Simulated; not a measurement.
# Bands by layer and vacuum level of the (001) face of hcp Os (6-atom slab), part 2 of 2

Aim: the bands that angle-resolved photoemission would see on the (001) face of hcp Os (6-atom slab), and the vacuum level. Spin–orbit coupling is left out of the bands unless a step names it.

DFT, PBEsol, plane-wave PAW, default files, scalar-relativistic.

So far: The structure; Layer-resolved bands, DOS and potential.

## Step 2: Layer-resolved bands, DOS and potential (continued)

From the Fermi level. The planar mean, electrostatic potential by z:

z (Å), planar mean, electrostatic potential (eV) and a bar from the least value:
```
      0.0        5.4 ##############################
      0.5        5.4 ##############################
      1.0        5.4 ##############################
      1.5        5.4 ##############################
      2.0        5.4 ##############################
      2.5        5.4 ##############################
      3.0        5.4 ##############################
      3.5        5.4 ##############################
      4.0        5.4 ##############################
      4.5        5.4 ##############################
      5.0        5.4 ##############################
      5.5        5.3 ##############################
      6.0        5.1 ##############################
      6.5        4.1 #############################
      7.0        0.7 #########################
      7.5      -11.1 ############
      8.0      -21.3 #
      8.5      -16.8 ######
      9.0       -5.1 ###################
      9.5      -10.3 #############
     10.0      -21.3 #
     10.5      -18.7 ####
     11.0       -6.0 ##################
     11.5       -6.2 #################
     12.0      -18.7 ####
     12.5      -21.0 #
     13.0       -9.6 ##############
     13.5       -3.6 ####################
     14.0      -15.1 ########
     14.5      -22.0 
     15.0      -14.0 #########
     15.5       -3.3 ####################
     16.0      -11.1 ############
     16.5      -21.7 
     17.0      -18.0 ####
     17.5       -5.7 ##################
     18.0       -9.0 ##############
     18.5      -20.4 ##
     19.0      -18.6 ####
     19.5       -5.3 ##################
     20.0        2.6 ###########################
     20.5        4.7 #############################
     21.0        5.2 ##############################
     21.5        5.4 ##############################
     22.0        5.4 ##############################
     22.5        5.4 ##############################
     23.0        5.4 ##############################
     23.5        5.4 ##############################
     24.0        5.4 ##############################
     24.5        5.4 ##############################
     25.0        5.4 ##############################
     25.5        5.4 ##############################
     26.0        5.4 ##############################
     26.5        5.4 ##############################
```

Shapes are the site's partial DOS without matrix elements, which overweights lines from ligand s bands. The intensity, Os L-beta5 by emission energy less the core level's binding energy, zero at the Fermi level; read off at these points:

| emission energy less the core level's binding energy (eV) | intensity, Os L-beta5 (% of the unpolarised maximum) |
| --- | --- |
| -12.50 | 14.2 |
| -12.25 | 15.0 |
| -12.00 | 16.0 |
| -11.75 | 17.0 |
| -11.50 | 18.1 |
| -11.25 | 19.4 |
| -11.00 | 20.7 |
| -10.75 | 22.2 |
| -10.50 | 23.9 |
| -10.25 | 25.6 |
| -10.00 | 27.6 |
| -9.75 | 29.8 |
| -9.50 | 32.1 |
| -9.25 | 34.7 |
| -9.00 | 37.4 |
| -8.75 | 40.4 |
| -8.50 | 43.6 |
| -8.25 | 46.9 |
| -8.00 | 50.5 |
| -7.75 | 54.1 |
| -7.50 | 57.8 |
| -7.25 | 61.6 |
| -7.00 | 65.3 |
| -6.75 | 69.0 |
| -6.50 | 72.5 |
| -6.25 | 76.0 |
| -6.00 | 79.3 |
| -5.75 | 82.4 |
| -5.50 | 85.3 |
| -5.25 | 88.0 |
| -5.00 | 90.5 |
| -4.75 | 92.7 |
| -4.50 | 94.7 |
| -4.25 | 96.4 |
| -4.00 | 97.9 |
| -3.75 | 99.0 |
| -3.50 | 99.7 |
| -3.25 | 100.0 |
| -3.00 | 99.8 |
| -2.75 | 99.1 |
| -2.50 | 97.9 |
| -2.25 | 96.1 |
| -2.00 | 93.7 |
| -1.75 | 90.9 |
| -1.50 | 87.6 |
| -1.25 | 83.9 |
| -1.00 | 79.8 |
| -0.75 | 75.6 |
| -0.50 | 71.1 |
| -0.25 | 66.6 |
| 0.00 | 62.1 |
| 0.25 | 57.6 |
| 0.50 | 53.3 |
| 0.75 | 49.2 |
| 1.00 | 45.3 |
| 1.25 | 41.7 |

Sums over each group's atoms; left-over states aren't shared out by site. Site centres, by row:

| group | element | shell | occupied states | centre of occupied part (eV) | centre up to the window's top (eV) |
| --- | --- | --- | --- | --- | --- |
| layer 1 | Os | 6s | 0.9927 | -4.808 | -4.479 |
| layer 1 | Os | 5d | 6.832 | -3.166 | -2.709 |
| layer 2 | Os | 6s | 0.8892 | -6.631 | -6.447 |
| layer 2 | Os | 5d | 6.809 | -4.103 | -3.649 |
| layer 3 | Os | 6s | 0.9106 | -6.351 | -6.175 |
| layer 3 | Os | 5d | 6.866 | -3.836 | -3.491 |
| middle | Os | 6s | 0.9106 | -6.351 | -6.175 |
| middle | Os | 5d | 6.866 | -3.836 | -3.491 |
| other layers | Os | 6s | 1.882 | -5.669 | -5.39 |
| other layers | Os | 5d | 13.64 | -3.634 | -3.171 |

Recipe: projected DOS times atomic cross section and asymmetry factor (unpolarised light, 60° from the beam), occupied states only, Fermi edge at 300 K, a Lorentzian width of 0.1 eV growing by 0.08 eV per eV of binding energy, and a resolution of 0.45 eV. Each atom is damped by exp[−depth/(λ cos θ)], θ = 0° from the normal, λ from the universal curve. Curves are cut 10 eV under the photon energy, above any shell that the free atom's threshold puts out of reach, or at the lower edge of the window: 11.2 eV at 21.2 eV, 12.7 eV at 40.8 eV, 12.7 eV at 1486.7 eV, 12.7 eV at 5414.7 eV and 12.7 eV at 9251.7 eV. A star in tables and legends marks shells that hold the states left over by the projection (2.3 % of the filled ones), a stand-in for orbitals that the files don't project on. Matrix elements of the solid and inelastic losses aren't modelled, nor non-dipole terms, which matter above 3 keV.

Share of each shell in the spectrum's area (%), by photon energy:

| shell | 21.2 eV | 40.8 eV | 1486.7 eV | 5414.7 eV | 9251.7 eV |
| --- | --- | --- | --- | --- | --- |
| Os 6s | 0.2 | 0.1 | 2.0 | 4.6 | 8.0 |
| Os 5d | 99.6 | 99.9 | 97.8 | 95.1 | 91.5 |

Regions along c: top from 15.6 to 22.7 Å, middle from 11.2 to 15.6 Å.

States with weight above 0.08 nearest the zero at K of the zone, within the window kept, -8.0 to 1.3 eV (levels that the program groups as degenerate share a row):

| E (eV) | weight, total | weight, top | weight, middle |
| --- | --- | --- | --- |
| -3.59 | 2.00 | 0.45 | 1.11 |
| -3.32 | 2.00 | 0.53 | 0.93 |
| -2.62 | 1.00 | 0.47 | 0.06 |
| -2.59 | 1.00 | 0.48 | 0.05 |
| -2.55 | 2.00 | 1.00 | 0.00 |
| -1.48 | 1.00 | 0.34 | 0.31 |
| -1.46 | 1.00 | 0.13 | 0.74 |
| -0.89 | 1.00 | 0.35 | 0.30 |
| 0.39 | 1.00 | 0.42 | 0.17 |
| 1.00 | 2.00 | 0.99 | 0.02 |

States with weight above 0.08 nearest the zero at Γ of the zone, within the window kept, -8.0 to 1.3 eV (levels that the program groups as degenerate share a row):

| E (eV) | weight, total | weight, top | weight, middle |
| --- | --- | --- | --- |
| -2.79 | 1.00 | 0.39 | 0.22 |
| -2.71 | 1.00 | 0.49 | 0.02 |
| -2.46 | 2.00 | 0.84 | 0.31 |
| -2.34 | 2.00 | 0.57 | 0.86 |
| -1.89 | 1.00 | 0.33 | 0.35 |
| -1.23 | 2.00 | 0.53 | 0.95 |
| -0.45 | 2.00 | 0.81 | 0.37 |
| -0.18 | 1.00 | 0.47 | 0.07 |
| 0.36 | 1.00 | 0.40 | 0.20 |
| 0.54 | 2.00 | 0.64 | 0.71 |

States with weight above 0.08 nearest the zero at M of the zone, within the window kept, -8.0 to 1.3 eV (levels that the program groups as degenerate share a row):

| E (eV) | weight, total | weight, top | weight, middle |
| --- | --- | --- | --- |
| -3.04 | 1.00 | 0.38 | 0.24 |
| -2.95 | 1.00 | 0.43 | 0.13 |
| -2.05 | 1.00 | 0.41 | 0.17 |
| -1.92 | 1.00 | 0.21 | 0.58 |
| -1.72 | 1.00 | 0.29 | 0.41 |
| -1.35 | 1.00 | 0.33 | 0.35 |
| -0.86 | 1.00 | 0.34 | 0.33 |
| -0.19 | 1.00 | 0.30 | 0.41 |
| 0.40 | 1.00 | 0.41 | 0.17 |
| 1.03 | 1.00 | 0.38 | 0.24 |

The largest force component on a free atom is 0.048 eV/Å, a little over the usual target of 0.03 eV/Å. At the Fermi level the DOS is 4.05 states/eV a cell, and on the broadened curves Os 5d holds 86 % of the total there.

## Step 3: Core levels by total-energy differences

System of this step: Os. The cell holds 24 atoms: 24 Os. Its edges and angles: a = 5.468 Å, b = 5.468 Å, c = 26.799 Å, α = 90.0°, β = 90.0°, γ = 120.0°. It derives from Os. How the cell was made: stoichiometric; both faces alike. Regions: L1, 4 atoms (4 Os); L2, 4 atoms (4 Os); L3, 4 atoms (4 Os); mid, 4 atoms (4 Os); rest, 8 atoms (8 Os). Vacuum lies along c.

XPS shifts tell sites apart. Each chosen atom gets a core hole in a self-consistent pass of its own, in a cell repeated 2×2×1 to part the hole from its images.

input.yaml reads:

```yaml
crystal:
  lattice:
    - [5.4682, 0.0, 0.0]
    - [-2.7341, 4.735600113, 0.0]
    - [0.0, 0.0, 26.79925]
  atoms:
    - { symbol: Os_h, position: [0.3333333333, 0.1666666667, 0.6978230751] }
    - { symbol: Os, position: [0.3333333333, 0.6666666667, 0.6978230751] }
    - { symbol: Os, position: [0.8333333333, 0.1666666667, 0.6978230751] }
    - { symbol: Os, position: [0.8333333333, 0.6666666667, 0.6978230751] }
    - { symbol: Os_h, position: [0.1666666667, 0.3333333333, 0.620537726] }
    - { symbol: Os, position: [0.1666666667, 0.8333333333, 0.620537726] }
    - { symbol: Os, position: [0.6666666667, 0.3333333333, 0.620537726] }
    - { symbol: Os, position: [0.6666666667, 0.8333333333, 0.620537726] }
    - { symbol: Os_h, position: [0.3333333333, 0.1666666667, 0.540296837] }
    - { symbol: Os, position: [0.3333333333, 0.6666666667, 0.540296837] }
    - { symbol: Os, position: [0.8333333333, 0.1666666667, 0.540296837] }
    - { symbol: Os, position: [0.8333333333, 0.6666666667, 0.540296837] }
    - { symbol: Os_h, position: [0.1666666667, 0.3333333333, 0.459703163] }
    - { symbol: Os, position: [0.1666666667, 0.8333333333, 0.459703163] }
    - { symbol: Os, position: [0.6666666667, 0.3333333333, 0.459703163] }
    - { symbol: Os, position: [0.6666666667, 0.8333333333, 0.459703163] }
    - { symbol: Os, position: [0.3333333333, 0.1666666667, 0.379462274] }
    - { symbol: Os, position: [0.3333333333, 0.6666666667, 0.379462274] }
    - { symbol: Os, position: [0.8333333333, 0.1666666667, 0.379462274] }
    - { symbol: Os, position: [0.8333333333, 0.6666666667, 0.379462274] }
    - { symbol: Os, position: [0.1666666667, 0.3333333333, 0.3021769249] }
    - { symbol: Os, position: [0.1666666667, 0.8333333333, 0.3021769249] }
    - { symbol: Os, position: [0.6666666667, 0.3333333333, 0.3021769249] }
    - { symbol: Os, position: [0.6666666667, 0.8333333333, 0.3021769249] }
kpoints:
  mp_grid: { grid: [12, 12, 1] }
scf:
  occupations: { method: fermi_dirac, width: 0.05 }
  n_extra_bands: 8
hamiltonian:
  xc: pbesol
  pseudopotentials: { kind: paw }
output:
  forces: true
  write_potential: true
  volumetric_format: []
  core_levels:
    shells: { Os_h: "4f" }
    counted_from: fermi_level
    add_spin: false
```

Command:

```
$ dft run input.yaml --threads 4 --pin off --max-ram 8192MiB --backend cpu --events-out ev --progress --plain --runs-dir out
```

Numbers of over 12 decimals in the logs are rounded to 6 here.

The log of the run:

```text
[...]
Crystal: 24 atoms, lattice volume = 693.972 Å³
Basis set: ecut = 420 eV, 13487 PW (Γ), exchange–correlation on 80×80×360 points (8 copies of the dense FFT grid, shifted against one another)
Bands: 200, of which v1, the nominal top of the filled ones, is band 192 counted from 1 (191 counted from 0)
Symmetry: 2 space group operations
[...]
k-points: 43 of 144 (time reversal used)
[...]
SCF iter   1: F=—  HF=-270014.704168 eV  |F-HF|=—  |Δ(HF+E_count)|=         —  Δρ=8.70e-3  dr2=3.05e0  ethr=1.77e-3  ⟨swp⟩=8.6  Hψ=44364  notcnv=0
[...]
SCF iter   9: F=-270014.655136 eV  HF=-270014.655136 eV  |F-HF|=9.66e-9  |Δ(HF+E_count)|=   2.00e-7  Δρ=6.76e-7  dr2=4.56e-9  ethr=2.60e-11  ⟨swp⟩=11.2  Hψ=68028  notcnv=0
SCF 1 converged in 9 iterations: F = -270014.655136 eV  dr2 = 4.56e-9
[...]
── core hole 1/4: 4f of Os_h 0 ──
── 4f of Os_h 0: 51.177 eV over the cell without the hole, in 11 iterations ──
── core hole 2/4: 4f of Os_h 4 ──
── 4f of Os_h 4: 51.739 eV over the cell without the hole, in 11 iterations ──
── core hole 3/4: 4f of Os_h 8 ──
── 4f of Os_h 8: 51.537 eV over the cell without the hole, in 11 iterations ──
── core hole 4/4: 4f of Os_h 12 ──
── 4f of Os_h 12: 51.537 eV over the cell without the hole, in 11 iterations ──
SCF converged after 9 iterations
Free energy (F): -270014.655136 eV
[...]
Internal energy: -270014.526354 eV  (E = F + TS)
E sigma→0 (E₀):  -270014.590745 eV
Entropy (-TS):   -0.128782 eV (-5.366 meV/atom)
Fermi energy:    9.759421 eV
[...]
--- Forces (eV/Å), atoms counted from 1 ---
  atom   1  Os_h     0.00000106    -0.00000061    -0.05275139
  atom   2  Os      -0.00000013    -0.00000042    -0.05275185
  atom   3  Os       0.00000030     0.00000033    -0.05275185
  atom   4  Os      -0.00000151     0.00000087    -0.05275186
  atom   5  Os_h    -0.00000258     0.00000149     0.03769230
  atom   6  Os       0.00000031    -0.00000130     0.03769237
  atom   7  Os       0.00000128     0.00000038     0.03769237
  atom   8  Os       0.00000110    -0.00000063     0.03769431
  atom   9  Os_h     0.00000033    -0.00000019     0.32663768
  atom  10  Os      -0.00000035    -0.00000047     0.32663692
  atom  11  Os       0.00000023     0.00000054     0.32663692
  atom  12  Os       0.00000053    -0.00000031     0.32663691
  atom  13  Os_h    -0.00000077     0.00000044    -0.32663691
  atom  14  Os      -0.00000012    -0.00000030    -0.32663695
  atom  15  Os       0.00000020     0.00000025    -0.32663695
  atom  16  Os      -0.00000007     0.00000004    -0.32663774
  atom  17  Os       0.00000097    -0.00000056    -0.03769417
  atom  18  Os      -0.00000194    -0.00000151    -0.03769234
  atom  19  Os       0.00000034     0.00000244    -0.03769234
  atom  20  Os       0.00000054    -0.00000031    -0.03769229
  atom  21  Os      -0.00000083     0.00000048     0.05275181
  atom  22  Os       0.00000046     0.00000088     0.05275180
  atom  23  Os      -0.00000053    -0.00000084     0.05275180
  atom  24  Os       0.00000118    -0.00000068     0.05275135
  max |Σ_I F_I| component: 9.47e-8 eV/Å
--- Band table (eV; the first three rows and the last of 43) ---
  k-point 0: bands = [... 188 lower, 10.2963, 10.2963, 10.7869, 10.7869, 10.7869, 11.0379, 11.0379, 11.0379, ... 4 higher]
  k-point 1: bands = [... 188 lower, 10.2777, 10.3339, 10.4547, 10.4547, 10.5439, 10.9857, 10.9893, 10.9893, ... 4 higher]
  k-point 2: bands = [... 188 lower, 9.7878, 9.7878, 9.8846, 10.2283, 10.4249, 10.7925, 10.7925, 10.8054, ... 4 higher]
  k-point 42: bands = [... 188 lower, 9.0841, 9.0841, 9.3964, 9.3964, 9.5031, 9.5031, 9.7895, 9.7895, ... 4 higher]
--- Core levels from the Fermi level (as output.core_levels.counted_from types it; a hole's nearest image at 5.5 Å) ---
  the holes have no spin, as output.core_levels.add_spin types it
  atom         alike  shell      binding/eV   shift/eV difference/eV images/eV   SCF
  Os_h 0           1     4f          51.177     +0.000        51.177         –    11
  Os_h 4           1     4f          51.739     +0.562        51.739         –    11
  Os_h 8           1     4f          51.537     +0.360        51.537         –    11
  Os_h 12          1     4f          51.537     +0.360        51.537         –    11
  the dataset of Os_h with a 4f hole: scattering error 0.011 eV; free atom: scalar-relativistic, large and small components
  the two lines of Os_h's 4f: 4f5/2 +1.529 eV and 4f7/2 -1.147 eV off its levels, 3 : 4 in strength
```

Wall time 15 min (4 threads of Intel Xeon at 2.80GHz (Skylake/Cascade Lake), shared host); peak memory 5.9 GiB.

This step gave:

| Quantity | Value |
| --- | --- |
| free energy | -270014.6551 eV |
| energy at zero smearing | -270014.5907 eV |
| smearing term TS | 0.1288 eV |
| Fermi energy | 9.759 eV |
| symmetry operations | 2 |
| work function, upper face | 5.434 eV |
| work function, lower face | 5.434 eV |

Levels are total-energy differences with one electron taken from the core. The electron goes to the Fermi level, so the difference is a binding energy from E_F. The hole's nearest image is 5.5 Å away, and the holes carry no spin, so absolute levels are rough.

| atom | region | shell | level (eV) | shift (eV) | j lines (eV) | doubts |
| --- | --- | --- | --- | --- | --- | --- |
| Os1 | layer 1 | 4f | 51.18 | -0.36 | 52.71 / 50.03 | - |
| Os5 | layer 2 | 4f | 51.74 | +0.20 | 53.27 / 50.59 | - |
| Os9 | layer 3 | 4f | 51.54 | +0.00 | 53.07 / 50.39 | - |
| Os13 | middle | 4f | 51.54 | +0.00 | 53.07 / 50.39 | - |

Levels of p, d and f shells are means over their two j lines, weighted by degeneracy; the splitting comes from the atom's own solve. Shifts count from the last listed atom of each element.

The Os 4f lines of the listed atoms alone (other atoms of the cell aren't counted), as Gaussians 0.3 eV wide, no depth weighting. The intensity by Os 4f level; read off at these points:

| Os 4f level (eV) | intensity (%) |
| --- | --- |
| 49.500 | 0.00785 |
| 49.750 | 3.86 |
| 50.000 | 42.0 |
| 50.250 | 57.3 |
| 50.435 | 100.0 |
| 50.500 | 91.2 |
| 50.750 | 21.3 |
| 51.000 | 0.264 |
| 51.250 | 0 |
| 51.500 | 0 |
| 51.750 | 0 |
| 52.000 | 0 |
| 52.250 | 0.0562 |
| 52.500 | 8.68 |
| 52.750 | 32.9 |
| 53.000 | 61.4 |
| 53.097 | 75.1 |
| 53.250 | 54.0 |
| 53.500 | 6.33 |
| 53.750 | 0.0247 |
| 54.000 | 0 |

## Step 4: Results

- work function: 5.44 eV
- states held at the top: 1.00 eV at K (49 % on each face); -2.55 eV at K (50 % on each face); -2.59 eV at K (48 % on each face); -2.62 eV at K (47 % on each face)
- Os 5d centre of the filled part above −10 eV, from the plotted curve, layer 1: -3.19 eV
- Os 5d centre of the filled part above −10 eV, from the plotted curve, layer 3: -3.86 eV
- Os 5d centre of the filled part above −10 eV, from the plotted curve, middle: -3.86 eV
- Os core shifts among the listed atoms, from the last listed one: -0.36 to +0.20 eV

In words: The Fermi level of the (001) face of hcp Os (6-atom slab) lies 5.44 eV below the vacuum. 5 levels of weight over 0.3 between −3.0 and 1.3 eV at the labelled points keep to the outer layers (over 36 % in the top region, under 6 % in the middle), as surface states do (in so thin a slab a quantum-well level with a node in the middle can look the same); of these the nearest to the zero is at 1.00 eV (K), an empty state that only inverse or two-photon photoemission would see. Core shifts: Os -0.36 to +0.20 eV. Among the sites run, the most bound Os 4f level is that of Os5 (layer 2), bonded to 12 Os; the least bound, 0.56 eV shallower, that of Os1 (layer 1), bonded to 9 Os. At 21.2 eV the valence spectrum has its highest listed peaks within 10.8 eV at 2.5 eV (Os 5d), 4.8 eV (Os 5d) and 6.3 eV (Os 5d). At 1486.7 eV the valence spectrum has its highest listed peaks within 12.2 eV at 2.5 eV (Os 5d), 4.8 eV (Os 5d) and 6.3 eV (Os 5d). The shell named is the one with most of the intensity, cross sections included, not always the one with most states there. Small or evenly spaced maxima in the DOS and spectra can be ripples of the k-mesh or the slab's few quantum-well levels. Spin–orbit coupling is left out, which matters for the heavy atoms here. The slab's own atoms span 10.6 Å, so bulk bands appear as a few quantum-well levels, and states of the two faces can mix.

[Logs are printed without paths, hosts, clocks, repeated set-up lines and the standing remarks that a program may print on its own settings, such as how far it seeks lower states.]

[Hosts, paths, dates, database ids (printed as entryN), source tags and the programs' standing remarks are cut or masked in the printed files.]

[Maps of the electrostatic potential energy from the program leave out the sawtooth potential of an applied field or a dipole correction, so their vacuum need not be flat; work functions include it.]
